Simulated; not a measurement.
# Magnetic state of NaNiO2 from several starts

A self-consistent run ends on one state, which hangs on the start. Several orders of NaNiO2 are therefore started and their energies compared.

Main program and level: unnamed code; PBEsol with U = 6 eV on Ni d; plane-wave spin-polarised DFT, collinear, default PAW files, self-consistent single point.

The experiments to compare with:

“Ordering and Spin Waves in NaNiO2 : A Stacked Quantum Ferromagnet” (2004, arxiv:cond-mat/0409727) reports for NaNiO2, monoclinic Jahn-Teller distorted layered structure, by neutron diffraction (30 g polycrystalline, solid-state synthesis in O2): moment (ordered moment per Ni, approximate) about 1 μB [only stated as consistent with modelling of very weak magnetic Bragg peaks; no refined …].

Report form: the programs' logs are mostly left out.

## Step 1: Starting point

It takes space group C2/m (No. 12, monoclinic). The conventional cell has a = 5.330 Å, b = 2.860 Å, c = 5.590 Å, α = 90.00°, β = 110.50°, γ = 90.00°. Nearest to Na lie 6 O at 2.29 to 2.34 Å. Ni has 6 O at 1.95 to 2.17 Å nearest. Nearest to O lie 3 Ni at 1.95 to 2.17 Å and 3 Na at 2.29 to 2.34 Å. Farther neighbours and most contacts between anions are not listed.

As a file:

```cif
data_structure
_symmetry_space_group_name_H-M 'P 1'
_symmetry_Int_Tables_number 1
_cell_length_a 3.0244
_cell_length_b 3.0244
_cell_length_c 5.5900
_cell_angle_alpha 107.974
_cell_angle_beta 107.974
_cell_angle_gamma 56.435
_cell_volume 39.91
loop_
_atom_site_label
_atom_site_type_symbol
_atom_site_fract_x
_atom_site_fract_y
_atom_site_fract_z
_atom_site_occupancy
Na1 Na 0.50000 0.50000 0.50000 1
Ni2 Ni 0.00000 0.00000 0.00000 1
O3 O 0.27800 0.27800 0.79500 1
O4 O 0.72200 0.72200 0.20500 1
```

## Step 2: Order 1, typed as ferro +

The density is converged from the given moments; the state reached depends on that start.

All moments start parallel, the simplest order.

File input.yaml:

```yaml
crystal:
  lattice:
    - [2.665, -1.43, 0.0]
    - [2.665, 1.43, 0.0]
    - [-1.9576592612, 0.0, 5.2359975379]
  atoms:
    - { symbol: Na, position: [0.5, 0.5, 0.5] }
    - { symbol: Ni, position: [0.0, 0.0, 0.0], spin: 2.0 }
    - { symbol: O, position: [0.278, 0.278, 0.795] }
    - { symbol: O, position: [0.722, 0.722, 0.205] }
magnetization:
  spin_polarized: true
kpoints:
  mp_grid: { grid: [12, 12, 6] }
hamiltonian:
  xc: pbesol
  hubbard: { sites: [{ species: Ni, l: d, u_eff: 6.0 }] }
scf:
  occupations: { method: fermi_dirac, width: 0.05 }
checkpoint:
  write: ground.run
  compress: false
  write_wavefunctions: false
  write_every: 100000
```

Launch:

```console
dft run input.yaml --threads 4 --pin off --max-ram 8192MiB --backend cpu --events-out ev --progress --plain --runs-dir out
```

Run time: 14 s. Hardware: 4 threads of Arm Neoverse V2, shared host; peak memory 0.67 GiB.

Site moment by atom:

| atom | site moment (μB) |
| --- | --- |
| Na1 | 0.00 |
| Ni2 | 1.15 |
| O3 | -0.09 |
| O4 | -0.09 |

The run ends ferromagnetic, with moments up to 1.15 μB.

## Step 3: Start 2: antiferro q=(0,1/2,0) +−

Wavevectors q are in fractions of the reciprocal vectors of the first cell as typed.

Now an order with opposed moments, at the same cutoff and smearing.

To compare like with like, the orbital state of the lowest run so far is carried over.

This order needs a doubled cell of 8 atoms.

File input.yaml:

```yaml
crystal:
  lattice:
    - [2.665, -1.43, 0.0]
    - [5.33, 2.86, 0.0]
    - [-1.9576592612, 0.0, 5.2359975379]
  atoms:
    - { symbol: Na, position: [0.5, 0.25, 0.5] }
    - { symbol: Na, position: [0.5, 0.75, 0.5] }
    - { symbol: Ni, position: [0.0, 0.0, 0.0], spin: 2.0 }
    - { symbol: Ni, position: [0.0, 0.5, 0.0], spin: -2.0 }
    - { symbol: O, position: [0.278, 0.139, 0.795] }
    - { symbol: O, position: [0.278, 0.639, 0.795] }
    - { symbol: O, position: [0.722, 0.361, 0.205] }
    - { symbol: O, position: [0.722, 0.861, 0.205] }
magnetization:
  spin_polarized: true
kpoints:
  mp_grid: { grid: [12, 6, 6] }
hamiltonian:
  xc: pbesol
  hubbard:
    occupation_matrices:
      a1_more:
        matrix:
          - [0.9975, -0.0013, 0.0, -0.0003, 0.0]
          - [-0.0013, 0.9918, 0.0, -0.004, 0.0]
          - [0.0, 0.0, 0.8031, 0.0, 0.1278]
          - [-0.0003, -0.004, 0.0, 0.9945, 0.0]
          - [0.0, 0.0, 0.1278, 0.0, 0.9137]
      a1_less:
        matrix:
          - [0.9949, 0.0311, 0.0, 0.0251, 0.0]
          - [0.0311, 0.5145, 0.0, -0.3858, 0.0]
          - [0.0, 0.0, 0.5563, 0.0, 0.3176]
          - [0.0251, -0.3858, 0.0, 0.6891, 0.0]
          - [0.0, 0.0, 0.3176, 0.0, 0.7683]
    sites:
      - { site: 2, l: d, u_eff: 6.0, starting_ns: [{ spin: up, occupation_matrix: a1_more }, { spin: down, occupation_matrix: a1_less }] }
      - { site: 3, l: d, u_eff: 6.0, starting_ns: [{ spin: up, occupation_matrix: a1_less }, { spin: down, occupation_matrix: a1_more }] }
scf:
  occupations: { method: fermi_dirac, width: 0.05 }
  lower_state_search: "off"
checkpoint:
  write: ground.run
  compress: false
  write_wavefunctions: false
  write_every: 100000
```

It took 52 s on 4 threads; peak memory 1.5 GiB; 3.4 min of CPU time.

Site moment by atom:

| atom | site moment (μB) |
| --- | --- |
| Na1 | 0.00 |
| Na2 | 0.00 |
| Ni3 | 1.10 |
| Ni4 | -1.10 |
| O5 | 0.06 |
| O6 | -0.06 |
| O7 | -0.06 |
| O8 | 0.06 |

The run ends antiferromagnetic, with moments up to 1.10 μB, 2.61 meV an atom above the first run in free energy.

## Step 4: Run 3 (antiferro q=(0,0,1/2) +−)

A self-consistent run from these starting moments shows which magnetic state they lead to.

The shells start from the occupation matrices of the lowest run so far, in the hope that the orders share one orbital state.

The cell is doubled to 8 atoms to hold this order.

This run holds the same structure in another cell (b 6.049 → 3.024 Å, c 5.590 → 11.180 Å).

input.yaml, the sections that differ from step 3:

```yaml
crystal:
  lattice:
    - [2.665, -1.43, 0.0]
    - [2.665, 1.43, 0.0]
    - [-3.9153185224, 0.0, 10.4719950758]
  atoms:
    - { symbol: Na, position: [0.5, 0.5, 0.25] }
    - { symbol: Na, position: [0.5, 0.5, 0.75] }
    - { symbol: Ni, position: [0.0, 0.0, 0.0], spin: 2.0 }
    - { symbol: Ni, position: [0.0, 0.0, 0.5], spin: -2.0 }
    - { symbol: O, position: [0.278, 0.278, 0.3975] }
    - { symbol: O, position: [0.278, 0.278, 0.8975] }
    - { symbol: O, position: [0.722, 0.722, 0.1025] }
    - { symbol: O, position: [0.722, 0.722, 0.6025] }
kpoints:
  mp_grid: { grid: [12, 12, 3] }
# magnetization, hamiltonian, scf, checkpoint: as in step 3
```

It took 25 s on 4 threads; peak memory 1 GiB.

Site moment by atom:

| atom | site moment (μB) |
| --- | --- |
| Na1 | 0.00 |
| Na2 | 0.00 |
| Ni3 | 1.14 |
| Ni4 | -1.14 |
| O5 | 0.09 |
| O6 | -0.09 |
| O7 | -0.09 |
| O8 | 0.09 |

The run ends antiferromagnetic, with moments up to 1.14 μB, 0.685 meV an atom above the first run in free energy.

## Step 5: Start 4: antiferro q=(1/2,1/2,0) +−

To compare like with like, the orbital state of the lowest run so far is carried over.

This order needs a doubled cell of 8 atoms.

This run holds the same structure in another cell (a 3.024 → 6.049 Å, b 3.024 → 5.330 Å, c 11.180 → 5.590 Å, α 108.0 → 110.5°, γ 56.4 → 28.2°).

input.yaml, the sections that differ from step 4:

```yaml
crystal:
  lattice:
    - [5.33, -2.86, 0.0]
    - [5.33, 0.0, 0.0]
    - [-1.9576592612, 0.0, 5.2359975379]
  atoms:
    - { symbol: Na, position: [0.0, 0.5, 0.5] }
    - { symbol: Na, position: [0.5, 0.5, 0.5] }
    - { symbol: Ni, position: [0.0, 0.0, 0.0], spin: 2.0 }
    - { symbol: Ni, position: [0.5, 0.0, 0.0], spin: -2.0 }
    - { symbol: O, position: [0.0, 0.278, 0.795] }
    - { symbol: O, position: [0.5, 0.278, 0.795] }
    - { symbol: O, position: [0.0, 0.722, 0.205] }
    - { symbol: O, position: [0.5, 0.722, 0.205] }
kpoints:
  mp_grid: { grid: [6, 12, 6] }
# magnetization, hamiltonian, scf, checkpoint: as in step 4
```

The job ended after 16 s (4 threads; peak memory 0.99 GiB).

The run ends antiferromagnetic, with moments up to 1.15 μB, 0.751 meV an atom below the first run in free energy.

## Step 6: Run 5 (antiferro q=(1/2,1/2,1/2) +−)

The shells start from the occupation matrices of the lowest run so far, in the hope that the orders share one orbital state.

The cell is doubled to 8 atoms to hold this order.

This run holds the same structure in another cell (c 5.590 → 5.474 Å, α 110.5 → 82.6°, β 108.0 → 76.3°).

File input.yaml:

```yaml
crystal:
  lattice:
    - [5.33, -2.86, 0.0]
    - [5.33, 0.0, 0.0]
    - [0.7073407388, -1.43, 5.2359975379]
  atoms:
    - { symbol: Na, position: [0.75, 0.5, 0.5] }
    - { symbol: Na, position: [0.25, 0.5, 0.5] }
    - { symbol: Ni, position: [0.0, 0.0, 0.0], spin: 2.0 }
    - { symbol: Ni, position: [0.5, 0.0, 0.0], spin: -2.0 }
    - { symbol: O, position: [0.6025, 0.278, 0.795] }
    - { symbol: O, position: [0.1025, 0.278, 0.795] }
    - { symbol: O, position: [0.8975, 0.722, 0.205] }
    - { symbol: O, position: [0.3975, 0.722, 0.205] }
magnetization:
  spin_polarized: true
kpoints:
  mp_grid: { grid: [11, 11, 11] }
hamiltonian:
  xc: pbesol
  hubbard:
    occupation_matrices:
      a1_more:
        matrix:
          - [0.9979, -0.0007, 0.0, -0.0005, 0.0]
          - [-0.0007, 0.9949, 0.0, -0.0022, 0.0]
          - [0.0, 0.0, 0.8069, 0.0, 0.1359]
          - [-0.0005, -0.0022, 0.0, 0.9964, 0.0]
          - [0.0, 0.0, 0.1359, 0.0, 0.9014]
      a1_less:
        matrix:
          - [0.9933, 0.0342, 0.0, 0.0288, 0.0]
          - [0.0342, 0.5226, 0.0, -0.3831, 0.0]
          - [0.0, 0.0, 0.5414, 0.0, 0.3131]
          - [0.0288, -0.3831, 0.0, 0.6873, 0.0]
          - [0.0, 0.0, 0.3131, 0.0, 0.7808]
    sites:
      - { site: 2, l: d, u_eff: 6.0, starting_ns: [{ spin: up, occupation_matrix: a1_more }, { spin: down, occupation_matrix: a1_less }] }
      - { site: 3, l: d, u_eff: 6.0, starting_ns: [{ spin: up, occupation_matrix: a1_less }, { spin: down, occupation_matrix: a1_more }] }
scf:
  occupations: { method: fermi_dirac, width: 0.05 }
  lower_state_search: "off"
checkpoint:
  write: ground.run
  compress: false
  write_wavefunctions: false
  write_every: 100000
```

It took 36 s on 4 threads; peak memory 2 GiB.

The run ends antiferromagnetic, with moments up to 1.14 μB, 0.282 meV an atom below the first run in free energy.

## Step 7: Start 6: antiferro q=(0,1/2,1/2) +−

The shells start from the occupation matrices of the lowest run so far, in the hope that the orders share one orbital state.

The cell is doubled to 8 atoms to hold this order.

This run holds the same structure in another cell (a 6.049 → 3.024 Å, b 5.330 → 6.049 Å, α 82.6 → 76.3°, β 76.3 → 90.6°, γ 28.2 → 56.4°).

input.yaml, the sections that differ from step 6:

```yaml
crystal:
  lattice:
    - [2.665, -1.43, 0.0]
    - [5.33, 2.86, 0.0]
    - [0.7073407388, 1.43, 5.2359975379]
  atoms:
    - { symbol: Na, position: [0.5, 0.0, 0.5] }
    - { symbol: Na, position: [0.5, 0.5, 0.5] }
    - { symbol: Ni, position: [0.0, 0.0, 0.0], spin: 2.0 }
    - { symbol: Ni, position: [0.0, 0.5, 0.0], spin: -2.0 }
    - { symbol: O, position: [0.278, 0.7415, 0.795] }
    - { symbol: O, position: [0.278, 0.2415, 0.795] }
    - { symbol: O, position: [0.722, 0.2585, 0.205] }
    - { symbol: O, position: [0.722, 0.7585, 0.205] }
kpoints:
  mp_grid: { grid: [11, 6, 5] }
# magnetization, hamiltonian, scf, checkpoint: as in step 6
```

It took 38 s on 4 threads; peak memory 1.2 GiB; 2.5 min of CPU time.

The run ends antiferromagnetic, with moments up to 1.11 μB, 2.11 meV an atom above the first run in free energy.

## Step 8: Order 7, typed as ferro +

The same order again, its shells started from the orbital state of the lowest run.

File input.yaml:

```yaml
crystal:
  lattice:
    - [2.665, -1.43, 0.0]
    - [2.665, 1.43, 0.0]
    - [-1.9576592612, 0.0, 5.2359975379]
  atoms:
    - { symbol: Na, position: [0.5, 0.5, 0.5] }
    - { symbol: Ni, position: [0.0, 0.0, 0.0], spin: 2.0 }
    - { symbol: O, position: [0.278, 0.278, 0.795] }
    - { symbol: O, position: [0.722, 0.722, 0.205] }
magnetization:
  spin_polarized: true
kpoints:
  mp_grid: { grid: [12, 12, 6] }
hamiltonian:
  xc: pbesol
  hubbard:
    occupation_matrices:
      a1_more:
        matrix:
          - [0.9979, -0.0007, 0.0, -0.0005, 0.0]
          - [-0.0007, 0.9949, 0.0, -0.0022, 0.0]
          - [0.0, 0.0, 0.8069, 0.0, 0.1359]
          - [-0.0005, -0.0022, 0.0, 0.9964, 0.0]
          - [0.0, 0.0, 0.1359, 0.0, 0.9014]
      a1_less:
        matrix:
          - [0.9933, 0.0342, 0.0, 0.0288, 0.0]
          - [0.0342, 0.5226, 0.0, -0.3831, 0.0]
          - [0.0, 0.0, 0.5414, 0.0, 0.3131]
          - [0.0288, -0.3831, 0.0, 0.6873, 0.0]
          - [0.0, 0.0, 0.3131, 0.0, 0.7808]
    sites:
      - { site: 1, l: d, u_eff: 6.0, starting_ns: [{ spin: up, occupation_matrix: a1_more }, { spin: down, occupation_matrix: a1_less }] }
scf:
  occupations: { method: fermi_dirac, width: 0.05 }
  lower_state_search: "off"
checkpoint:
  write: ground.run
  compress: false
  write_wavefunctions: false
  write_every: 100000
```

Run time: 12 s. Hardware: 4 threads; peak memory 0.65 GiB.

The run ends ferromagnetic, with moments up to 1.15 μB.

It ends on the same state as the earlier run of this order.

## Step 9: Start 8: antiferro q=(0,0,1/2) +−

The same order again, its shells started from the orbital state of the lowest run.

input.yaml: that of step 8 with these lines changed.

```diff
@@ -4,8 +4,12 @@
     - [2.665, 1.43, 0.0]
-    - [-1.9576592612, 0.0, 5.2359975379]
+    - [-3.9153185224, 0.0, 10.4719950758]
   atoms:
-    - { symbol: Na, position: [0.5, 0.5, 0.5] }
+    - { symbol: Na, position: [0.5, 0.5, 0.25] }
+    - { symbol: Na, position: [0.5, 0.5, 0.75] }
     - { symbol: Ni, position: [0.0, 0.0, 0.0], spin: 2.0 }
-    - { symbol: O, position: [0.278, 0.278, 0.795] }
-    - { symbol: O, position: [0.722, 0.722, 0.205] }
+    - { symbol: Ni, position: [0.0, 0.0, 0.5], spin: -2.0 }
+    - { symbol: O, position: [0.278, 0.278, 0.3975] }
+    - { symbol: O, position: [0.278, 0.278, 0.8975] }
+    - { symbol: O, position: [0.722, 0.722, 0.1025] }
+    - { symbol: O, position: [0.722, 0.722, 0.6025] }
 magnetization:
@@ -13,3 +17,3 @@
 kpoints:
-  mp_grid: { grid: [12, 12, 6] }
+  mp_grid: { grid: [12, 12, 3] }
 hamiltonian:
@@ -33,3 +37,4 @@
     sites:
-      - { site: 1, l: d, u_eff: 6.0, starting_ns: [{ spin: up, occupation_matrix: a1_more }, { spin: down, occupation_matrix: a1_less }] }
+      - { site: 2, l: d, u_eff: 6.0, starting_ns: [{ spin: up, occupation_matrix: a1_more }, { spin: down, occupation_matrix: a1_less }] }
+      - { site: 3, l: d, u_eff: 6.0, starting_ns: [{ spin: up, occupation_matrix: a1_less }, { spin: down, occupation_matrix: a1_more }] }
 scf:
```

Wall time 28 s (4 threads); peak memory 1 GiB.

The run ends antiferromagnetic, with moments up to 1.14 μB, 0.685 meV an atom above the first run in free energy.

It ends on the same state as the earlier run of this order.

## Step 10: Run 9 (antiferro q=(0,1/2,0) +−)

The same order again, its shells started from the orbital state of the lowest run.

input.yaml, the sections that differ from step 9:

```yaml
crystal:
  lattice:
    - [2.665, -1.43, 0.0]
    - [5.33, 2.86, 0.0]
    - [-1.9576592612, 0.0, 5.2359975379]
  atoms:
    - { symbol: Na, position: [0.5, 0.25, 0.5] }
    - { symbol: Na, position: [0.5, 0.75, 0.5] }
    - { symbol: Ni, position: [0.0, 0.0, 0.0], spin: 2.0 }
    - { symbol: Ni, position: [0.0, 0.5, 0.0], spin: -2.0 }
    - { symbol: O, position: [0.278, 0.139, 0.795] }
    - { symbol: O, position: [0.278, 0.639, 0.795] }
    - { symbol: O, position: [0.722, 0.361, 0.205] }
    - { symbol: O, position: [0.722, 0.861, 0.205] }
kpoints:
  mp_grid: { grid: [12, 6, 6] }
# magnetization, hamiltonian, scf, checkpoint: as in step 9
```

Run time: 49 s. Hardware: 4 threads; peak memory 1.5 GiB; 3.2 min of CPU time.

The run ends antiferromagnetic, with moments up to 1.10 μB, 2.61 meV an atom above the first run in free energy.

It ends on the same state as the earlier run of this order.

## Step 11: The states side by side

Lowest of the starts tried; no proof of the ground state. Ranking, by row:

| typed order | final state | order kept | energy over the lowest (meV an atom) | energy (meV a magnetic atom) | largest moment (μB) | net moment (μB a cell) | atoms |
| --- | --- | --- | --- | --- | --- | --- | --- |
| antiferro q=(1/2,1/2,0) +- | antiferromagnetic | yes | 0 | 0 | 1.146 | 0 | 8 |
| antiferro q=(1/2,1/2,1/2) +- | antiferromagnetic | yes | 0.469 | 1.876 | 1.142 | 0 | 8 |
| ferro + | ferromagnetic | yes | 0.751 | 3.005 | 1.149 | 1 | 4 |
| antiferro q=(0,0,1/2) +- | antiferromagnetic | yes | 1.436 | 5.743 | 1.14 | 0 | 8 |
| antiferro q=(0,1/2,1/2) +- | antiferromagnetic | yes | 2.865 | 11.46 | 1.11 | 0 | 8 |
| antiferro q=(0,1/2,0) +- | antiferromagnetic | yes | 3.364 | 13.46 | 1.104 | 0 | 8 |

## Step 12: Do the couplings give these energies?

Couplings from a run on the lowest state (constrained moments), for some of the shells:

| pair | distance (Å) | mean J (meV) | range within the shell (meV) |
| --- | --- | --- | --- |
| Ni–Ni | 2.86 | 2.55 | 0 |
| Ni–Ni | 3.02 | -0.666 | 0 |
| Ni–Ni | 5.05 | 0.0303 | 0 |
| Ni–Ni | 5.33 | -0.0676 | 0 |
| Ni–Ni | 5.47 | 0.0262 | 0 |
| Ni–Ni | 5.59 | -0.00493 | 0 |
| Ni–Ni | 5.72 | -0.00199 | 0 |
| Ni–Ni | 6.05 | 0.890 | 0 |

With E = −Σ J e·e over ordered pairs, summed pair by pair out to 11.54 Å, the orders cost (meV a magnetic atom):

| typed order | self-consistent | from the couplings |
| --- | --- | --- |
| antiferro q=(1/2,1/2,0) +- | 0.0 | 0.0 |
| antiferro q=(1/2,1/2,1/2) +- | 1.9 | 1.9 |
| ferro + | 3.0 | 4.9 |
| antiferro q=(0,0,1/2) +- | 5.7 | 6.7 |
| antiferro q=(0,1/2,1/2) +- | 11.5 | 12.4 |
| antiferro q=(0,1/2,0) +- | 13.5 | 14.1 |

## Step 13: What came out

| Item | Value |
| --- | --- |
| lowest state found | antiferromagnetic (typed antiferro q=(1/2,1/2,0) +−) |
| largest site moment in that state | 1.15 μB |
| net moment a cell in that state | 0 μB |
| next state | antiferromagnetic, 1.88 meV a magnetic atom higher |

**Reading.** Of the runs that finished, the antiferromagnetic state from the start «antiferro q=(1/2,1/2,0) +−» lies lowest, with moments up to 1.15 μB, 1.9 meV a magnetic atom below the next, another antiferromagnetic state. The two lowest states lie so close that the mesh, the functional or spin–orbit coupling could swap them. The moments on Ni change by no more than 4 % between the orders, so they keep their size. The couplings rank the orders as the self-consistent runs do; the largest miss is 1.93 meV, on an order at 3.00 meV.

Caveats: The k meshes of the cells are not all equivalent, which blurs small differences. Only free energies at a smearing of 0.05 eV are compared; with states at the Fermi level the differences shift at zero width. Only the starts of this study were tried, which is no proof of the ground state: further patterns and wavevectors are not in the ranking. Computed site moments are spin alone, inside a sphere; measured ones hold the orbital part as well. The cell is a database entry; whether it is the phase that this substance takes at low temperature was not checked, so the results belong to this structure alone. The program's own search for lower states was off in the run that this rests on.

Computed beside measured:

| quantity | measured | PBEsol with U = 6 eV on Ni d |
| --- | --- | --- |
| moment (Ni) (μB) | 1 | 1.15 (+14.6 %) |

Measured values from arxiv:cond-mat/0409727 (2004).

How well it matches: The moment is off by +14.6 %. No cell relaxation is part of this session.

[Logs and program files are shortened in this print: banners, set-up blocks, solver, clock and traceback lines can be left out without a mark of their own.]

[Logs are printed without paths, hosts, clocks, repeated set-up lines and the standing remarks that a program may print on its own settings, such as how far it seeks lower states.]

[Hosts, paths, dates, database ids (printed as entryN), source tags and the programs' standing remarks are cut or masked in the printed files.]

[Where a cell is said to come from a database of computed structures, the database is the Materials Project.]
